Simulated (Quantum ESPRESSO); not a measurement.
# CdS (Hawleyite): electronic free energy of the static lattice less the lowest against volume, fitted and tested on a withheld row

System: CdS (Hawleyite), 1 Cd and 1 S in the cell, space group F-43m. From the study “CdS (Hawleyite): modes at Γ and the response to a field”.

Method: DFT PBE, scalar-relativistic, plane waves, PseudoDojo norm-conserving pseudopotentials (Quantum ESPRESSO 7.5). Settings shared by all rows: cutoff 112 Ry, 8×8×8 k-mesh, fixed occupations, SCF threshold 1.00e-12 Ry.

Each row is one run; the cell is scaled evenly and the fractional positions agree within 0.0002.

Results; the value marked ? is withheld (times on 8 MPI ranks of Arm Neoverse V2, shared host):

```tsv
volume (Å³/atom)	electronic free energy of the static lattice less the lowest (meV/atom)	time
24.49	17.56	10 s
25.272	4.15	10 s
26.053	0.00	11 s
26.835	?	11 s
27.617	13.96	11 s
```

**Question.** What electronic free energy of the static lattice less the lowest should the row at volume = 26.835 Å³/atom hold? Fit a suitable law to the other rows.

**Law.** Energy against volume follows the Birch–Murnaghan form, which is a polynomial in the Eulerian strain: second order (which fixes B′ at 4), a parabola in t = (V/26.053)^(−2/3) − 1. In symbols, E = c0 + c1 t + c2 t², with electronic free energy of the static lattice less the lowest in meV/atom.

**Fit.** Least squares on 4 rows gives c0 = -0.032847, c1 = 5.6108 and c2 = 9780.68.

```tsv
volume (Å³/atom)	t	computed	fit	computed − fit
24.49	0.042108	17.56	17.545	0.015
25.272	0.020498	4.15	4.192	-0.042
26.053	0	0.00	-0.033	0.033
27.617	-0.03812	13.96	13.966	-0.006
```

The slope vanishes at t = -2.87e-4, so the minimum lies at V = 26.053 × (1 + t)^(−3/2) = 26.06 Å³/atom. There B = V d²E/dV² = (4/9)(1 + t)² (d²E/dt²) / V = 53.4 GPa.

**Prediction.** At volume = 26.835 Å³/atom, t = -0.019523, so the law predicts 3.585 meV/atom. The computed value is 3.67 meV/atom, 0.085 above the prediction. The row lies between fitted rows, so this is an interpolation.

[Host names and launcher messages were left out of these logs when they were recorded.]

[Logs are printed without paths, hosts, clocks, repeated set-up lines and the standing remarks that a program may print on its own settings, such as how far it seeks lower states.]

[Hosts, paths, dates, database ids (printed as entryN), source tags and the programs' standing remarks are cut or masked in the printed files.]
